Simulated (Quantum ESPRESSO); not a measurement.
# Simulated XPS, UPS and emission spectra of RbNO3, part 4 of 11

What would valence photoemission of RbNO3 look like, and what sets its shape?

Quantum ESPRESSO 7.5; DFT, LDA, plane waves, ultrasoft GBRV pseudopotentials, scalar-relativistic (the session's first sound run).

So far. Step 2 (The base run: self-consistent run): At this level the gap is 2.89 eV on the k-mesh of the self-consistent run, which can miss the band edges.

## 4. Projected DOS and spectra (continued)

Maxima picked by a test of local sharpness, so broad peaks and shoulders can be missing; peaks within 0.45 eV of a curve's cut are left out. Valence peaks, by row:

| photon energy (eV) | binding energy (eV) | height (% of the maximum within 13 eV) | main shell | its share (%) |
| --- | --- | --- | --- | --- |
| 21.2 | 7.017 | 45.26 | O 2p | 59.9 |
| 21.2 | 1.867 | 100 | O 2p | 99.56 |
| 21.2 | 0.06744 | 38.7 | O 2p | 99.73 |
| 100 | 24.82 | 15.96 | O 2s | 31.53 |
| 100 | 19.57 | 26.69 | O 2s | 71.31 |
| 100 | 9.317 | 19.29 | O 2s | 40.07 |
| 100 | 6.917 | 49.86 | O 2p | 56.62 |
| 100 | 1.867 | 100 | O 2p | 99.64 |
| 100 | 0.06744 | 38.77 | O 2p | 99.66 |
| 150 | 24.82 | 25.73 | O 2s | 32.46 |
| 150 | 19.57 | 38.87 | O 2s | 81.3 |
| 150 | 8.717 | 34.04 | Rb 4p | 43.91 |
| 150 | 6.917 | 59.37 | O 2p | 47.44 |
| 150 | 1.867 | 100 | O 2p | 99.41 |
| 150 | 0.06744 | 38.76 | O 2p | 99.43 |
| 1487 | 24.67 | 38.19 | Rb 4s | 75.55 |
| 1487 | 19.57 | 23.74 | O 2s | 95.59 |
| 1487 | 8.767 | 100 | Rb 4p | 91.78 |
| 1487 | 6.917 | 26.85 | O 2s | 61.18 |
| 1487 | 1.867 | 5.203 | O 2p | 84.82 |
| 8048 | 24.62 | 101.8 | Rb 4s | 93.36 |
| 8048 | 19.57 | 19.87 | O 2s | 89.4 |
| 8048 | 8.767 | 100 | Rb 4p | 93.66 |
| 8048 | 6.917 | 22.3 | O 2s | 57.66 |

The intensity has structure finer than the step of the table below, so its rows give means over 1 eV, whole bins alone (the curve runs from -25.3 to 1.41 eV). Peaks (eV: height): O K -6.9: 28.3, -1.9: 99.5, -0.1: 40.5; O K, E along x -6.9: 37.7, -2.0: 92.3, -0.1: 59.1; O K, E along y -6.9: 37.7, -2.0: 92.2, -0.1: 59.1; O K, E along z -7.5: 27.6, -1.6: 168; N K -19.6: 59.4, -7.4: 99.8.

Shapes are the site's partial DOS without matrix elements, which overweights lines from ligand s bands. The intensity by emission energy less the core level's binding energy, zero at the valence-band maximum; means over each step; 7 of 8 lines; values in % of the unpolarised maximum:

| emission energy less the core level's binding energy (eV) | O K | O K, E along x | O K, E along y | O K, E along z | N K | N K, E along x | N K, E along y |
| --- | --- | --- | --- | --- | --- | --- | --- |
| -24 | 0.920 | 1.36 | 1.36 | 0.0385 | 1.09 | 1.58 | 1.58 |
| -23 | 0.348 | 0.507 | 0.507 | 0.0310 | 1.76 | 2.60 | 2.60 |
| -22 | 0.251 | 0.360 | 0.360 | 0.0317 | 3.47 | 5.14 | 5.14 |
| -21 | 0.376 | 0.547 | 0.547 | 0.0348 | 9.83 | 14.7 | 14.7 |
| -20 | 1.17 | 1.73 | 1.73 | 0.0395 | 40.9 | 61.2 | 61.2 |
| -19 | 1.06 | 1.58 | 1.58 | 0.0451 | 37.1 | 55.6 | 55.6 |
| -18 | 0.324 | 0.460 | 0.460 | 0.0521 | 8.79 | 13.1 | 13.1 |
| -17 | 0.181 | 0.241 | 0.241 | 0.0614 | 3.30 | 4.82 | 4.82 |
| -16 | 0.152 | 0.192 | 0.191 | 0.0739 | 1.78 | 2.51 | 2.51 |
| -15 | 0.157 | 0.191 | 0.191 | 0.0911 | 1.19 | 1.57 | 1.57 |
| -14 | 0.186 | 0.221 | 0.221 | 0.116 | 0.934 | 1.12 | 1.12 |
| -13 | 0.245 | 0.291 | 0.291 | 0.154 | 0.856 | 0.883 | 0.883 |
| -12 | 0.374 | 0.451 | 0.451 | 0.220 | 0.931 | 0.790 | 0.790 |
| -11 | 0.768 | 0.975 | 0.974 | 0.354 | 1.25 | 0.843 | 0.843 |
| -10 | 3.67 | 5.11 | 5.11 | 0.787 | 2.43 | 1.36 | 1.36 |
| -9 | 6.99 | 9.11 | 9.11 | 2.74 | 8.10 | 4.13 | 4.13 |
| -8 | 9.67 | 7.73 | 7.73 | 13.5 | 44.6 | 7.59 | 7.59 |
| -7 | 23.6 | 28.1 | 28.1 | 14.5 | 76.1 | 49.0 | 49.0 |
| -6 | 6.26 | 8.42 | 8.42 | 1.94 | 13.5 | 13.6 | 13.6 |
| -5 | 1.50 | 1.70 | 1.70 | 1.09 | 2.68 | 1.99 | 1.99 |
| -4 | 1.53 | 1.54 | 1.54 | 1.51 | 1.24 | 0.859 | 0.859 |
| -3 | 6.68 | 7.31 | 7.31 | 5.43 | 0.760 | 0.527 | 0.527 |
| -2 | 74.4 | 63.8 | 63.8 | 95.8 | 0.824 | 0.583 | 0.583 |
| -1 | 27.6 | 11.4 | 11.4 | 60.1 | 0.468 | 0.301 | 0.301 |
| 0 | 26.0 | 37.3 | 37.3 | 3.26 | 0.322 | 0.210 | 0.210 |

Sums over each group's atoms; left-over states aren't shared out by site. Site centres, by row:

| group | element | shell | occupied states | centre of occupied part (eV) | centre up to the window's top (eV) |
| --- | --- | --- | --- | --- | --- |
| Rb1 | Rb | 4s | 1.951 | -24.61 | -24.61 |
| Rb1 | Rb | 5s | 0.1798 | -9.144 | 6.064 |
| Rb1 | Rb | 4p | 5.836 | -8.72 | -8.72 |
| Rb1 | Rb | 4d | 0.6099 | -9.926 | 7.494 |
| O2 | O | 2s | 5.053 | -15.79 | -12.7 |
| O2 | O | 2p | 13.82 | -3.911 | -1.781 |
| N5 | N | 2s | 1.059 | -21.39 | -7.649 |
| N5 | N | 2p | 3.177 | -12.55 | -5.493 |

The spectra weight each projected shell by its atomic cross section (Dirac–Hartree–Slater) and angular factor, for linear light with the analyser at 0° from the polarisation. Broadening, on top of any smearing of the DOS itself: a Gaussian of 0.6 eV and a Lorentzian of 0.1 eV plus 0.05 times the binding energy (full widths). Curves are cut 10 eV under the photon energy, above any shell that the free atom's threshold puts out of reach, or at the lower edge of the window: 7.7 eV at 21.2 eV, 25.3 eV at 100 eV, 25.3 eV at 150 eV, 25.3 eV at 1486.7 eV and 25.3 eV at 8047.8 eV. A star in tables and legends marks shells that hold the states left over by the projection (0.5 % of the filled ones), a stand-in for orbitals that the files don't project on. Dipole terms alone, which is rough above 3 keV; no background, satellites or final-state effects.

How the area divides among the shells (%):

| shell | 21.2 eV | 100 eV | 150 eV | 1486.7 eV | 8047.8 eV |
| --- | --- | --- | --- | --- | --- |
| Rb 4s | 0.0 | 2.4 | 3.8 | 16.3 | 41.7 |
| Rb 4p | 0.0 | 1.8 | 6.0 | 48.1 | 38.3 |
| O 2s | 0.0 | 23.1 | 31.0 | 29.3 | 17.9 |
| O 2p | 84.3 | 61.3 | 49.3 | 2.9 | 0.2 |
| N 2s | 0.0 | 3.2 | 3.9 | 2.8 | 1.6 |
| N 2p | 15.4 | 8.2 | 6.0 | 0.3 | 0.0 |

Cross sections used, in Mb an electron:

| shell | 21.2 eV | 100 eV | 150 eV | 1486.7 eV | 8047.8 eV |
| --- | --- | --- | --- | --- | --- |
| Rb 4s | - | 0.089 | 0.059 | 0.0017 | 5.6e-5 |
| Rb 4p | - | 0.047 | 0.038 | 0.0014 | 1.8e-5 |
| O 2s | - | 0.26 | 0.15 | 9.4e-4 | 7.3e-6 |
| O 2p | 2.7 | 0.29 | 0.098 | 6.3e-5 | 9.4e-8 |
| N 2s | - | 0.23 | 0.12 | 5.8e-4 | 4.1e-6 |
| N 2p | 3.1 | 0.17 | 0.053 | 2.8e-5 | 3.6e-8 |

## 5. The base run: bands

The bands are solved at chosen points on the fixed potential.

Input file bands.in:

```
&control
  calculation = 'bands'
  prefix = 'pes'
  outdir = './tmp'
  pseudo_dir = './pp'
  verbosity = 'high'
/
&system
  ibrav = 0
  nat = 5
  ntyp = 3
  ecutwfc = 40.0
  ecutrho = 200.0
  occupations = 'smearing'
  nbnd = 30
  smearing = 'fd'
  degauss = 0.00147
/
&electrons
  conv_thr = 3e-08
  mixing_beta = 0.5
  electron_maxstep = 120
  diago_full_acc = .true.
/
ATOMIC_SPECIES
Rb 85.4678 rb_lda_v1.uspp.F.UPF
O 15.9990 o_lda_v1.2.uspp.F.UPF
N 14.0070 n_lda_v1.2.uspp.F.UPF
CELL_PARAMETERS angstrom
 3.080059955 1.778273444 3.086336419
 -3.080059955 1.778273444 3.086336419
 0.000000000 -3.556546888 3.086336419
ATOMIC_POSITIONS crystal
Rb 0.500000000 0.500000000 0.500000000
O 0.793427000 0.206573000 0.000000000
O 0.206573000 0.000000000 0.793427000
O 0.000000000 0.793427000 0.206573000
N 0.000000000 0.000000000 0.000000000
K_POINTS crystal
87
 0.00000000 0.00000000 0.00000000 1
 0.04166667 0.04166667 0.04166667 1
 0.08333333 0.08333333 0.08333333 1
 0.12500000 0.12500000 0.12500000 1
 0.16666667 0.16666667 0.16666667 1
 0.20833333 0.20833333 0.20833333 1
 ! [... 79 more points ...]
 0.04166667 0.00000000 0.04166667 1
 0.00000000 0.00000000 0.00000000 1
```

Run with:

```bash
$ OMP_NUM_THREADS=1 mpirun -n 4 pw.x -nk 4 -in bands.in > bands.out
```

Output:

```text
[banner, memory and clock lines left out]
Program PWSCF v.7.5 starts

          URL

     Atomic positions and unit cell read from directory:
     ./tmp/pes.save/

     Message from routine setup:
     using ibrav=0 with symmetry is DISCOURAGED, use correct ibrav instead

     G-vector sticks info

     bravais-lattice index     =            0
     lattice parameter (alat)  =       8.8987  a.u.
     unit-cell volume          =     684.4612 (a.u.)^3
     number of atoms/cell      =            5
     number of atomic types    =            3
     number of electrons       =        32.00
     number of Kohn-Sham states=           30
     kinetic-energy cutoff     =      40.0000  Ry
     charge density cutoff     =     200.0000  Ry
     Exchange-correlation= SLA  PZ   NOGX NOGC
                           (   1   1   0   0   0   0   0)

     celldm(1)=   8.898684  celldm(2)=   0.000000  celldm(3)=   0.000000
     celldm(4)=   0.000000  celldm(5)=   0.000000  celldm(6)=   0.000000

     crystal axes: (cart. coord. in units of alat)
               a(1) = (   0.654082   0.377634   0.655415 )
               a(2) = (  -0.654082   0.377634   0.655415 )
               a(3) = (   0.000000  -0.755269   0.655415 )

     reciprocal axes: (cart. coord. in units 2 pi/alat)
               b(1) = (  0.764430  0.441344  0.508584 )
               b(2) = ( -0.764430  0.441344  0.508584 )
               b(3) = (  0.000000 -0.882688  0.508584 )

     PseudoPot. # 1 for Rb read from file:
     ./pp/rb_lda_v1.uspp.F.UPF
     Pseudo is Ultrasoft + core correction, Zval =  9.0
     Generated by new atomic code, or converted to UPF format
     Using radial grid of  881 points,  6 beta functions with:
                l(1) =   0
                l(2) =   0
                l(3) =   1
                l(4) =   1
                l(5) =   2
                l(6) =   2
     Q(r) pseudized with  8 coefficients,  rinner =    1.900   1.900   1.900
                                                       1.900   1.900

     PseudoPot. # 2 for O  read from file:
     ./pp/o_lda_v1.2.uspp.F.UPF
     Pseudo is Ultrasoft + core correction, Zval =  6.0
     Generated by new atomic code, or converted to UPF format
     Using radial grid of  737 points,  5 beta functions with:
                l(1) =   0
                l(2) =   0
                l(3) =   1
                l(4) =   1
                l(5) =   2
     Q(r) pseudized with  8 coefficients,  rinner =    0.900   0.900   0.900
                                                       0.900   0.900

     PseudoPot. # 3 for N  read from file:
     ./pp/n_lda_v1.2.uspp.F.UPF
     Pseudo is Ultrasoft + core correction, Zval =  5.0
     Generated by new atomic code, or converted to UPF format
     Using radial grid of  729 points,  4 beta functions with:
                l(1) =   0
                l(2) =   0
                l(3) =   1
                l(4) =   1
     Q(r) pseudized with  8 coefficients,  rinner =    0.900   0.900   0.900

     atomic species   valence    mass     pseudopotential
     Rb                9.00    85.46780     Rb( 1.00)
     O                 6.00    15.99900     O ( 1.00)
     N                 5.00    14.00700     N ( 1.00)

      6 Sym. Ops. (no inversion) found

                                    s                        frac. trans.

      isym =  1     identity

 cryst.   s( 1) = (     1          0          0      )
                  (     0          1          0      )
                  (     0          0          1      )

 cart.    s( 1) = (  1.0000000 -0.0000000 -0.0000000 )
                  (  0.0000000  1.0000000 -0.0000000 )
                  (  0.0000000 -0.0000000  1.0000000 )

      isym =  2     180 deg rotation - cart. axis [1,0,0]

 cryst.   s( 2) = (     0         -1          0      )
                  (    -1          0          0      )
                  (     0          0         -1      )

 cart.    s( 2) = (  1.0000000  0.0000000  0.0000000 )
                  (  0.0000000 -1.0000000  0.0000000 )
                  (  0.0000000  0.0000000 -1.0000000 )

      isym =  3     120 deg rotation - cryst. axis [0,0,1]

 cryst.   s( 3) = (     0          1          0      )
                  (     0          0          1      )
                  (     1          0          0      )

 cart.    s( 3) = ( -0.5000000 -0.8660254 -0.0000000 )
                  (  0.8660254 -0.5000000 -0.0000000 )
                  (  0.0000000  0.0000000  1.0000000 )

      isym =  4     120 deg rotation - cryst. axis [0,0,-1]

 cryst.   s( 4) = (     0          0          1      )
                  (     1          0          0      )
                  (     0          1          0      )

 cart.    s( 4) = ( -0.5000000  0.8660254 -0.0000000 )
                  ( -0.8660254 -0.5000000 -0.0000000 )
                  ( -0.0000000  0.0000000  1.0000000 )

      isym =  5     180 deg rotation - cryst. axis [0,1,0]

 cryst.   s( 5) = (    -1          0          0      )
                  (     0          0         -1      )
                  (     0         -1          0      )

 cart.    s( 5) = ( -0.5000000 -0.8660254  0.0000000 )
                  ( -0.8660254  0.5000000  0.0000000 )
                  ( -0.0000000 -0.0000000 -1.0000000 )

      isym =  6     180 deg rotation - cryst. axis [1,1,0]

 cryst.   s( 6) = (     0          0         -1      )
                  (     0         -1          0      )
                  (    -1          0          0      )

 cart.    s( 6) = ( -0.5000000  0.8660254  0.0000000 )
                  (  0.8660254  0.5000000  0.0000000 )
                  (  0.0000000 -0.0000000 -1.0000000 )

   Cartesian axes

     site n.     atom                  positions (alat units)
         1        Rb     tau(   1) = (   0.0000000   0.0000000   0.9831225  )
         2        O      tau(   2) = (   0.3838507   0.3776345   0.6554150  )
         3        O      tau(   3) = (   0.1351157  -0.5212417   0.6554150  )
         4        O      tau(   4) = (  -0.5189664   0.1436072   0.6554150  )
         5        N      tau(   5) = (   0.0000000   0.0000000   0.0000000  )

   Crystallographic axes

     site n.     atom                  positions (cryst. coord.)
         1        Rb     tau(   1) = (  0.5000000  0.5000000  0.5000000  )
         2        O      tau(   2) = (  0.7934270  0.2065730  0.0000000  )
         3        O      tau(   3) = (  0.2065730  0.0000000  0.7934270  )
         4        O      tau(   4) = ( -0.0000000  0.7934270  0.2065730  )
         5        N      tau(   5) = (  0.0000000  0.0000000  0.0000000  )

     number of k points=    87  Fermi-Dirac smearing, width (Ry)=  0.0015
                       cart. coord. in units 2pi/alat
[...]
End of band structure calculation

          k = 0.0000 0.0000 0.0000 (  2915 PWs)   bands (ev):

   -24.2208 -23.7849 -18.7368 -18.7368  -8.4295  -7.9409  -7.9409  -7.9232
    -6.5792  -6.1128  -6.1128  -1.1058  -1.1058  -0.9925  -0.9925   0.7964
     4.5764   5.0092   7.9934   7.9934  10.1791  10.6420  10.9388  10.9388
    11.1139  13.1868  13.1868  13.6245  14.3707  14.3707

          k =-0.0000-0.0000 0.0636 (  2909 PWs)   bands (ev):

   -24.2200 -23.7852 -18.7412 -18.7332  -8.4422  -7.9624  -7.9265  -7.9077
    -6.5830  -6.1318  -6.0883  -1.1318  -1.0877  -1.0550  -0.9134   0.7933
     4.5240   5.0916   7.9589   8.0596  10.1069  10.3512  10.9157  10.9273
    11.4690  13.0837  13.3112  13.7235  14.3023  14.4088

          k =-0.0000-0.0000 0.1271 (  2906 PWs)   bands (ev):

   -24.2176 -23.7862 -18.7461 -18.7306  -8.4759  -7.9890  -7.9207  -7.8659
    -6.5945  -6.1435  -6.0604  -1.1575  -1.1291  -1.0459  -0.8292   0.7840
     4.4192   5.2859   7.9570   8.1570   9.7015  10.2581  10.8544  10.8888
    11.9323  13.0104  13.4344  14.0232  14.2201  14.4090

          k = 0.0000 0.0000 0.1907 (  2903 PWs)   bands (ev):

   -24.2138 -23.7878 -18.7511 -18.7292  -8.5216  -8.0187  -7.9241  -7.8068
    -6.6128  -6.1471  -6.0315  -1.1813  -1.1731  -1.0202  -0.7454   0.7694
     4.3056   5.5468   7.9880   8.2855   9.2489  10.2549  10.7558  10.8335
    12.3196  12.9646  13.5180  14.1407  14.3857  14.4943

          k = 0.0000 0.0000 0.2543 (  2886 PWs)   bands (ev):

   -24.2088 -23.7898 -18.7560 -18.7291  -8.5718  -8.0492  -7.9367  -7.7388
    -6.6371  -6.1425  -6.0036  -1.2032  -1.2024  -0.9931  -0.6669   0.7508
     4.1940   5.8608   8.0516   8.4457   8.8560  10.2596  10.6242  10.7724
    12.6375  12.9363  13.5163  14.0765  14.3741  14.9883

          k =-0.0000 0.0000 0.3179 (  2919 PWs)   bands (ev):

   -24.2031 -23.7922 -18.7603 -18.7304  -8.6215  -8.0785  -7.9571  -7.6677
[...]
12.9083  12.9169  13.4078  14.0334  14.3937  14.8267

          k = 0.0000 0.0000 0.3814 (  2910 PWs)   bands (ev):

[...]
12.8562  13.1705  13.2103  14.0158  14.0979  14.4295

          k = 0.0000 0.0000 0.4450 (  2922 PWs)   bands (ev):

[...]
12.7527  12.9505  13.2958  13.4794  14.0307  14.4617

          k =-0.0000 0.0000 0.5086 (  2943 PWs)   bands (ev):

[...]
12.5820  12.6474  12.7282  13.5682  14.0840  14.4822

          k = 0.0000 0.0000 0.5722 (  2940 PWs)   bands (ev):

[...]
12.2200  12.3184  12.3522  13.5859  14.1704  14.4902

          k = 0.0000 0.0000 0.6357 (  2949 PWs)   bands (ev):

[...]
11.8550  11.9907  12.0925  13.4717  14.2726  14.4865

          k = 0.0000 0.0000 0.6993 (  2949 PWs)   bands (ev):

[...]
11.6434  11.7323  11.8454  13.3293  14.3660  14.4692

          k = 0.0000 0.0000 0.7629 (  2964 PWs)   bands (ev):

[...]
11.5754  11.6831  11.6831  13.2682  14.4319  14.4319

          k = 0.0143 0.0000 0.7629 (  2968 PWs)   bands (ev):

[...]
11.5847  11.6847  11.6856  13.2714  14.4275  14.4298

          k = 0.0285 0.0000 0.7629 (  2962 PWs)   bands (ev):

[...]
11.6075  11.6896  11.6966  13.2812  14.4149  14.4237

          k = 0.0428 0.0000 0.7629 (  2962 PWs)   bands (ev):

[...]
11.6285  11.6978  11.7267  13.2972  14.3948  14.4137

          k = 0.0571 0.0000 0.7629 (  2962 PWs)   bands (ev):

[...]
k = 0.0714 0.0000 0.7629 (  2964 PWs)   bands (ev):

[...]
k = 0.0856 0.0000 0.7629 (  2960 PWs)   bands (ev):

[...]
k = 0.0999 0.0000 0.7629 (  2958 PWs)   bands (ev):

[...]
k = 0.1142-0.0000 0.7629 (  2960 PWs)   bands (ev):

[...]
k = 0.6788-0.2930 0.2543 (  2944 PWs)   bands (ev):

[...]
k = 0.6541-0.2502 0.2543 (  2938 PWs)   bands (ev):

[...]
k = 0.6294-0.2074 0.2543 (  2938 PWs)   bands (ev):

[...]
k = 0.6047-0.1646 0.2543 (  2936 PWs)   bands (ev):

[...]
k = 0.5799-0.1218 0.2543 (  2926 PWs)   bands (ev):

[...]
k = 0.5552-0.0790 0.2543 (  2928 PWs)   bands (ev):

[...]
k = 0.5305-0.0362 0.2543 (  2932 PWs)   bands (ev):

[...]
k = 0.0637 0.0368 0.0424 (  2912 PWs)   bands (ev):

[...]
k = 0.0319 0.0184 0.0212 (  2909 PWs)   bands (ev):

[...]
k = 0.0000 0.0000 0.0000 (  2915 PWs)   bands (ev):

[...]
k = 0.0566-0.0000-0.0000 (  2907 PWs)   bands (ev):

[...]
k = 0.1131 0.0000 0.0000 (  2909 PWs)   bands (ev):

[...]
k = 0.1697-0.0000 0.0000 (  2917 PWs)   bands (ev):

[...]
k = 0.2263 0.0000-0.0000 (  2912 PWs)   bands (ev):

[...]
k = 0.2828 0.0000 0.0000 (  2920 PWs)   bands (ev):

[...]
k = 0.3394-0.0000 0.0000 (  2920 PWs)   bands (ev):

[...]
k = 0.3960 0.0000 0.0000 (  2920 PWs)   bands (ev):

[...]
k = 0.4525 0.0000 0.0000 (  2926 PWs)   bands (ev):

[...]
k = 0.5091-0.0000-0.0000 (  2936 PWs)   bands (ev):

[...]
k = 0.5657-0.0000 0.0000 (  2932 PWs)   bands (ev):

[...]
k = 0.6222 0.0000-0.0000 (  2932 PWs)   bands (ev):

[...]
k = 0.6788-0.0000 0.0000 (  2924 PWs)   bands (ev):

[...]
k = 0.4250-0.1465 0.5086 (  2924 PWs)   bands (ev):

[...]
k = 0.4215-0.1527 0.5086 (  2918 PWs)   bands (ev):

[...]
k = 0.4179-0.1589 0.5086 (  2918 PWs)   bands (ev):

[...]
k = 0.4143-0.1651 0.5086 (  2922 PWs)   bands (ev):

[...]
k = 0.2548-0.1471 0.3391 (  2924 PWs)   bands (ev):

[...]
k = 0.2230-0.1287 0.2967 (  2921 PWs)   bands (ev):

[...]
11.6624  12.6181  13.5242  13.6731  14.1451  15.1701

          k = 0.1911-0.1103 0.2543 (  2933 PWs)   bands (ev):

[...]
11.7229  12.8238  13.4452  13.7214  14.1403  15.2195

          k = 0.1593-0.0919 0.2119 (  2930 PWs)   bands (ev):

[...]
11.7908  12.9905  13.2188  13.8243  14.1594  15.1437

          k = 0.1274-0.0736 0.1695 (  2917 PWs)   bands (ev):

[...]
11.8504  12.9636  13.1097  13.9372  14.1963  14.9634

          k = 0.0956-0.0552 0.1271 (  2910 PWs)   bands (ev):

[...]
11.8296  12.7923  13.1763  14.0666  14.2262  14.6742

          k = 0.0637-0.0368 0.0848 (  2914 PWs)   bands (ev):

[...]
-6.5907  -6.1344  -6.0790  -1.1467  -1.1039  -1.0527  -0.8830   0.7851
     4.4907   5.1990   7.9422   8.0855  10.0122  10.3004  10.8748  10.9591
    11.6353  12.8216  13.2036  14.1274  14.2083  14.4316

          k = 0.0319-0.0184 0.0424 (  2909 PWs)   bands (ev):

   -24.2200 -23.7854 -18.7397 -18.7344  -8.4476  -7.9490  -7.9304  -7.9083
    -6.5821  -6.1258  -6.0968  -1.1249  -1.0932  -1.0364  -0.9397   0.7934
     4.5494   5.0624   7.9647   8.0330  10.1621  10.4587  10.9228  10.9385
    11.3284  13.0094  13.2086  13.8284  14.3099  14.3913

          k = 0.0000 0.0000 0.0000 (  2915 PWs)   bands (ev):

   -24.2208 -23.7849 -18.7368 -18.7368  -8.4295  -7.9409  -7.9409  -7.9232
    -6.5792  -6.1128  -6.1128  -1.1058  -1.1058  -0.9925  -0.9925   0.7964
     4.5764   5.0092   7.9934   7.9934  10.1791  10.6420  10.9388  10.9388
    11.1139  13.1868  13.1868  13.6245  14.3707  14.3707

     XML data file, pseudopotentials, collected wavefunctions

                                        0.00s GPU  (     735 calls)
```

The job ended after 22 s (4 MPI ranks of Arm Neoverse V1, shared host).

This step gave:

* gap on the path: 2.887 eV
* least direct gap on the path: 3.05 eV
* valence top on path: 1.00e-4 eV

[end of part 4 of 11]

[Logs are printed without paths, hosts, clocks, repeated set-up lines and the standing remarks that a program may print on its own settings, such as how far it seeks lower states.]

[Hosts, paths, dates, database ids (printed as entryN), source tags and the programs' standing remarks are cut or masked in the printed files.]

[Maps of the electrostatic potential energy from the unnamed code leave out the sawtooth potential of an applied field or a dipole correction, so their vacuum need not be flat; work functions include it.]

[Peak lists hold at most the 14 tallest peaks of each spectrum; further lines can be left out.]
